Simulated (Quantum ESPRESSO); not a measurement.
Consider Ca3SnO (Pm-3m).

```cif
data_structure
_symmetry_space_group_name_H-M 'P 1'
_symmetry_Int_Tables_number 1
_cell_length_a 4.8340
_cell_length_b 4.8340
_cell_length_c 4.8340
_cell_angle_alpha 90.000
_cell_angle_beta 90.000
_cell_angle_gamma 90.000
_cell_volume 112.96
loop_
_atom_site_label
_atom_site_type_symbol
_atom_site_fract_x
_atom_site_fract_y
_atom_site_fract_z
_atom_site_occupancy
Sn1 Sn 0.00000 0.00000 0.00000 1
Ca2 Ca 0.50000 0.50000 0.00000 1
Ca3 Ca 0.50000 0.00000 0.50000 1
Ca4 Ca 0.00000 0.50000 0.50000 1
O5 O 0.50000 0.50000 0.50000 1
```

Absorber: atom 1, with 12 Ca at 3.42 Å (cuboctahedral, site symmetry m-3m). Method: Quantum ESPRESSO XSpectra, LDA, excited-electron core hole (neutral cell), 10-atom cell with 6.8 Å between holes, 5×5×5 k points, dipole transitions, Lorentzian half width 4.25 eV (not a setting of the program: the run's 0.4 eV curve was folded afterwards with a further Lorentzian).

Question: Where do the maxima of the Sn K edge fall?

Main maxima up to 30 eV above the zero (height): 6.2 eV (1.13) and 20.1 eV (1.24). A K edge sees empty p states on the absorber. 

The Sn K spectrum (energy from the energy zero of the input (xe0, at the border of filled and empty states); intensity scaled to a mean of 1 over the first 20 eV; folded afterwards to Lorentzian half width 4.25 eV; the points at xe0, where the cut of filled states can leave a spike, are interpolated):

| E (eV) | intensity |
| --- | --- |
| -2.0 | 0.39 |
| -1.4 | 0.44 |
| -0.8 | 0.49 |
| -0.2 | 0.55 |
| 0.4 | 0.61 |
| 1.0 | 0.68 |
| 1.6 | 0.76 |
| 2.2 | 0.83 |
| 2.8 | 0.91 |
| 3.4 | 0.98 |
| 4.0 | 1.04 |
| 4.6 | 1.08 |
| 5.2 | 1.11 |
| 5.8 | 1.13 |
| 6.4 | 1.13 |
| 7.0 | 1.12 |
| 7.6 | 1.10 |
| 8.2 | 1.06 |
| 8.8 | 1.03 |
| 9.4 | 0.99 |
| 10.0 | 0.96 |
| 10.6 | 0.94 |
| 11.2 | 0.92 |
| 11.8 | 0.91 |
| 12.4 | 0.91 |
| 13.0 | 0.91 |
| 13.6 | 0.93 |
| 14.2 | 0.95 |
| 14.8 | 0.97 |
| 15.4 | 1.01 |
| 16.0 | 1.04 |
| 16.6 | 1.08 |
| 17.2 | 1.12 |
| 17.8 | 1.16 |
| 18.4 | 1.20 |
| 19.0 | 1.22 |
| 19.6 | 1.24 |
| 20.2 | 1.24 |
| 20.8 | 1.23 |
| 21.4 | 1.22 |
| 22.0 | 1.20 |
| 22.6 | 1.18 |
| 23.2 | 1.15 |
| 23.8 | 1.12 |
| 24.4 | 1.10 |
| 25.0 | 1.07 |
| 25.6 | 1.05 |
| 26.2 | 1.03 |
| 26.8 | 1.01 |
| 27.4 | 0.99 |
| 28.0 | 0.98 |
| 28.6 | 0.98 |
| 29.2 | 0.98 |
| 29.8 | 0.98 |
| 30.4 | 0.99 |
| 31.0 | 1.00 |
| 31.6 | 1.02 |

The unit cell's mesh shows no gap over 0.35 eV. That is right for a metallic compound; for a small-gap or correlated insulator it would be the fault of the functional or of the assumed magnetic order, and the hole would be screened too well. Lifetime broadening is put in by hand, and intensities beyond about 20 eV depend on it and on the partial waves. The structure is a published determination, not relaxed.

Run times and hardware (LDA, Ca3SnO, cutoff 47 Ry), all on 4 MPI ranks of Arm Neoverse V2, shared host:

| program | run | atoms | k-mesh | core hole | wall time |
| --- | --- | --- | --- | --- | --- |
| Quantum ESPRESSO's pw.x | SCF | 5 | 6×6×6 | – | 20 s |
| Quantum ESPRESSO's pw.x | SCF | 10 | 5×5×5 | XCH | 72 s |
| Quantum ESPRESSO's xspectra.x | absorption spectrum | 10 | 5×5×5 | XCH | 3.3 min |

Each time is that of one step. Some steps read the files of earlier runs, which need not all be listed here.

[Banner, clock and machine lines of the logs are left out without a mark of their own.]

[Logs are printed without paths, hosts, clocks, repeated set-up lines and the standing remarks that a program may print on its own settings, such as how far it seeks lower states.]

[Hosts, paths, dates, database ids (printed as entryN), source tags and the programs' standing remarks are cut or masked in the printed files.]

[Lists of maxima count a maximum above −3 eV only where it reaches 4 % of the highest in the window and stands out from its surroundings by 2 % of it (1.5 % where it reaches 55 %); shoulders and weaker maxima are passed over, and of the rest the first, up to two pre-edge ones and the few strongest are named.]

[This study's Quantum ESPRESSO runs used version 7.5.]
